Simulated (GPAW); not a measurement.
## AlAs (F-43m): refractive index against wavelength

The refractive index of AlAs (F-43m) below the direct gap (2.06 eV on the mesh) is read from one computed spectrum, n = √(Re ε).

Cell: a, b, c = 4.003, 4.003, 4.003 Å (primitive vectors), 2 atoms.

Method: GPAW 26.7.0, PBE, RPA, k-mesh 14×14×14, local fields up to 60 eV, Lorentzian half width 0.2 eV.

Launch of the response step: `OMP_NUM_THREADS=1 python df.py`. The run took 3.0 min, its band step included, on 1 thread of Arm Neoverse V1, with other jobs on the host.

| wavelength (nm) | photon energy E (eV) | n |
| --- | --- | --- |
| 3000 | 0.413 | 2.9323 |
| 2000 | 0.620 | 2.9473 |
| 1550 | 0.800 | 2.9658 |
| 1310 | 0.946 | 2.9849 |
| 1064 | 1.165 | 3.0211 |
| 850 | 1.459 | ? |

In the single-oscillator model n² − 1 = E₀E_d/(E₀² − E²), so 1/(n² − 1) = E₀/E_d − E²/(E₀E_d) is linear in E².

Working, on the rows shown:

| x = E² (eV²) | y = 1/(n² − 1) |
| --- | --- |
| 0.170801 | 0.131607 |
| 0.384302 | 0.130097 |
| 0.639837 | 0.128271 |
| 0.895757 | 0.126428 |
| 1.35784 | 0.123046 |

Means: x̄ = 0.68971, ȳ = 0.12789. Σ(x − x̄)(y − ȳ) = -0.006159, Σ(x − x̄)² = 0.8539. Slope = -0.006159 / 0.8539 = -0.007213; intercept = ȳ − slope · x̄ = 0.13287. Turned back into n, the line misses the rows shown by at most 0.00027.

Task: What does the fit predict for the withheld row, and how well does it do?

Result: At x = 2.1276 the line gives y = 0.11752, that is 3.0837. The run gave 3.0869, so the extrapolation is off by 0.0032, 2 % of the range in the table.

Refitted with all rows, the slope is -0.007339 and the intercept 0.13294. These give E₀ = √(intercept/−slope) = 4.26 eV and E_d = E₀/intercept = 32.0 eV; E₀ is 2.1 times the direct gap. The electronic limit at long wavelengths, without lattice vibrations, is n = √(1 + 1/intercept) = 2.919. Excitons are left out; PBE gaps are as a rule too small. The values come from a sum over the points of one k-mesh and carry its error, which grows as the direct gap shrinks. Spin-orbit coupling is left out.
